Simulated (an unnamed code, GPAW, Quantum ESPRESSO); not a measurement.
# HfB2: valence-band photoemission, part 8 of 8

Wanted: projected DOS of HfB2, weighted into photoemission and X-ray emission spectra, at several levels of theory.

unnamed code, Quantum ESPRESSO 7.5 and GPAW 26.7.0; DFT, PBE, plane-wave PAW, default files, scalar-relativistic (the session's first sound run).

So far. Step 6 (The same cell in Quantum ESPRESSO): The run ends at a pressure of 1.11 GPa. Step 9 (Quantum ESPRESSO: bands): Of the bands kept, 2 cross the Fermi level on this path.

## 12. Other settings

This step: DFT, PBE, plane-wave PAW, default files, scalar-relativistic; changed: scf.mixing.preconditioner = "resta", kpoints.mp_grid.grid = [15, 15, 12] (unnamed code).

Some settings are changed to see whether the read-outs move.

input.yaml

```yaml
crystal:
  lattice:
    - [3.14, 0.0, 0.0]
    - [-1.57, 2.7193197679, 0.0]
    - [0.0, 0.0, 3.48]
  atoms:
    - { symbol: Hf, position: [0.0, 0.0, 0.0] }
    - { symbol: B, position: [0.6666666667, 0.3333333333, 0.5] }
    - { symbol: B, position: [0.3333333333, 0.6666666667, 0.5] }
kpoints:
  mp_grid: { grid: [15, 15, 12] }
scf:
  occupations: { method: fermi_dirac, width: 0.05 }
  n_extra_bands: 10
  mixing: { preconditioner: resta }
hamiltonian:
  xc: pbe
  pseudopotentials: { kind: paw }
output:
  forces: true
  stress: true
  dos:
    projected: true
    de: 0.05
    e_range: [-30, 12]
    nscf_kmesh: { grid: [24, 24, 18] }
```

Launch:

```sh
$ dft run input.yaml --threads 4 --pin off --max-ram 8192MiB --backend cpu --events-out ev --progress --plain --runs-dir out
```

Numbers of over 12 decimals in the logs are rounded to 6 here.

Log:

```text
[...]
Crystal: 3 atoms, lattice volume = 29.715 Å³
Basis set: ecut = 420 eV, 563 PW (Γ), exchange–correlation on 48×48×48 points (8 copies of the dense FFT grid, shifted against one another)
Bands: 26, of which v1, the nominal top of the filled ones, is band 16 counted from 1 (15 counted from 0)
Symmetry: 24 space group operations
[...]
k-points: 189 of 2700
[...]
SCF iter   1: F=—  HF=-16036.216037 eV  |F-HF|=—  |Δ(HF+E_count)|=         —  Δρ=1.76e-3  dr2=1.42e-3  ethr=1.77e-3  ⟨swp⟩=5.0  Hψ=19594  notcnv=0  defer=158
[...]
SCF iter   6: F=-16036.215317 eV  HF=-16036.215317 eV  |F-HF|=1.25e-9  |Δ(HF+E_count)|=   8.03e-8  Δρ=4.12e-6  dr2=1.61e-9  ethr=3.13e-10  ⟨swp⟩=7.7  Hψ=20405  notcnv=0
SCF 1 converged in 6 iterations: F = -16036.215317 eV  dr2 = 1.61e-9
[...]
SCF converged after 6 iterations
Free energy (F): -16036.215317 eV
[...]
Internal energy: -16036.213465 eV  (E = F + TS)
E sigma→0 (E₀):  -16036.214391 eV
Entropy (-TS):   -0.001852 eV (-0.617 meV/atom)
Fermi energy:    20.544097 eV
[...]
--- Stress (GPa, compression-positive) ---
        1.354689       0.000000       0.000000
        0.000000       1.354689       0.000000
        0.000000       0.000000       1.334203
  P = ⅓ Tr σ = 1.3479 GPa (13.479 kbar)
--- Band table (eV; the first three rows and the last of 189) ---
  k-point 0: bands = [... 12 lower, 17.4987, 17.5978, 17.5978, 17.7687, 24.5133, 24.5133, 25.1428, 25.1428, ... 6 higher]
  k-point 1: bands = [... 12 lower, 16.5610, 17.6693, 17.6693, 18.6672, 23.6929, 23.6929, 24.9046, 24.9046, ... 6 higher]
  k-point 2: bands = [... 12 lower, 15.4701, 17.8805, 17.8805, 19.6652, 22.7002, 22.7002, 24.2784, 24.2784, ... 6 higher]
  k-point 188: bands = [... 12 lower, 11.4042, 15.0058, 17.3404, 17.3404, 24.9607, 25.9252, 27.4139, 27.4139, ... 6 higher]
```

Wall time 4.2 s (4 threads of AMD EPYC 7B13 (Zen 3), shared host); peak memory 0.54 GiB; 15 s of CPU time.

Numbers from this step:

* free energy: -16036.2153 eV
* energy at zero smearing: -16036.2144 eV
* smearing term TS: 0.001852 eV
* Fermi energy: 20.54 eV
* pressure: 1.348 GPa
* share of occupied states in no projected shell: 0.0011 of the occupied states in the window
* DOS at the Fermi level: 0.2639 states/eV/cell

Maxima picked by a test of local sharpness, so broad peaks and shoulders can be missing; peaks within 0.45 eV of a curve's cut are left out. Valence peaks, by row:

```
photon energy (eV)  binding energy (eV)  height (% of the maximum within 13 eV)  main shell  its share (%)
              21.2                10.15                                   23.28       Hf 5d          58.18
              21.2                  3.8                                     100       Hf 5d          55.71
              21.2                 2.95                                   86.63       Hf 5d          64.09
               150                 11.8                                     100       Hf 4f          99.78
              1487                 11.8                                     100       Hf 4f          99.87
              5415                 11.8                                     100       Hf 4f          99.37
```

Spectra as before, but with a recipe of its own (widths, and in some runs the light), which changes peak heights and what is resolved: Gaussian 0.3 eV, Lorentzian 0.2 eV plus 0.05 times the binding energy, unpolarised light, analyser at 54.7°, Fermi edge at 20 K; some photon energies differ too.

Side by side:

```
                               quantity  this run  base run  difference
DOS at the Fermi level (states/eV/cell)    0.2639    0.2638      1.0e-4
```

The free energy moves by 0.5 meV an atom against the base run, the DOS at the Fermi level from 0.26 to 0.26 states/eV.

## 13. One cell, several programs

Same cell, functional and SCF mesh; potentials, basis and cutoffs are each program's own. Levels count from each run's own zero.

```
quantity  unnamed  QE  GPAW
```

## 14. Results

| Quantity | Value |
| --- | --- |
| least gap on the mesh and the path | under 0.05 eV or none |
| strongest listed peak within 13 eV of the zero, at 1486.7 eV | 11.8 eV binding, mostly Hf 4f |
| strongest listed peak within 13 eV of the zero, at 21.2 eV | 3.8 eV binding, mostly B 2p |
| Hf 5d centre of the filled part | -4.42 eV (3.0 states an atom) |
| Hf 4f centre of the filled part | -11.78 eV (14.0 states an atom) |
| PBE (5.2 s on 4 threads) | no clear gap, highest Al Kα peak within 13 eV at 11.8 eV (Hf 4f) |
| spin–orbit (43 s on 4 threads) | no clear gap, highest Al Kα peak within 13 eV at 10.9 eV (Hf 4f) |
| PBEsol (4.4 s on 4 threads) | no clear gap, highest Al Kα peak within 13 eV at 11.8 eV (Hf 4f) |
| LDA (4.3 s on 4 threads) | no clear gap, highest Al Kα peak within 13 eV at 11.8 eV (Hf 4f) |
| qe | no clear gap, highest Al Kα peak within 13 eV at 2.8 eV (Hf 5d) |
| other settings (4.2 s on 4 threads) | no clear gap, highest Al Kα peak within 13 eV at 11.8 eV (Hf 4f) |

HfB2 is without a gap at the base level, and its valence spectrum changes with photon energy as the shells' cross sections do. At 21.2 eV the valence spectrum has its highest listed peaks within 10.4 eV at 3.0 eV (Hf 5d), 3.8 eV (B 2p), 6.3 eV (B 2p), 7.7 eV (B 2p) and 10.3 eV (mixed, Hf 5d leading). At 1486.7 eV the valence spectrum has its highest listed peak within 13 eV at 11.8 eV (Hf 4f). The shell named is the one with most of the intensity, cross sections included, not always the one with most states there. At 21.2 eV the area is led by B 2p (47 %), at 8047.8 eV by Hf 4f (75 %), a shell that the model's window at 21.2 eV leaves out. These are Kohn–Sham levels; self-energy shifts and satellites are missing. Semilocal functionals underbind filled localised shells, so the Hf 4f peak should lie deeper in a measurement, and spin–orbit coupling splits d and f lines of heavy atoms. Each run has its own recipe for the spectra (widths, photon energies, in some runs the light), so peak heights and places can differ between runs for that reason too.

[Logs are printed without paths, hosts, clocks, repeated set-up lines and the standing remarks that a program may print on its own settings, such as how far it seeks lower states.]

[Hosts, paths, dates, database ids (printed as entryN), source tags and the programs' standing remarks are cut or masked in the printed files.]

[Maps of the electrostatic potential energy from the unnamed code leave out the sawtooth potential of an applied field or a dipole correction, so their vacuum need not be flat; work functions include it.]

[Peak lists hold at most the 14 tallest peaks of each spectrum; further lines can be left out.]
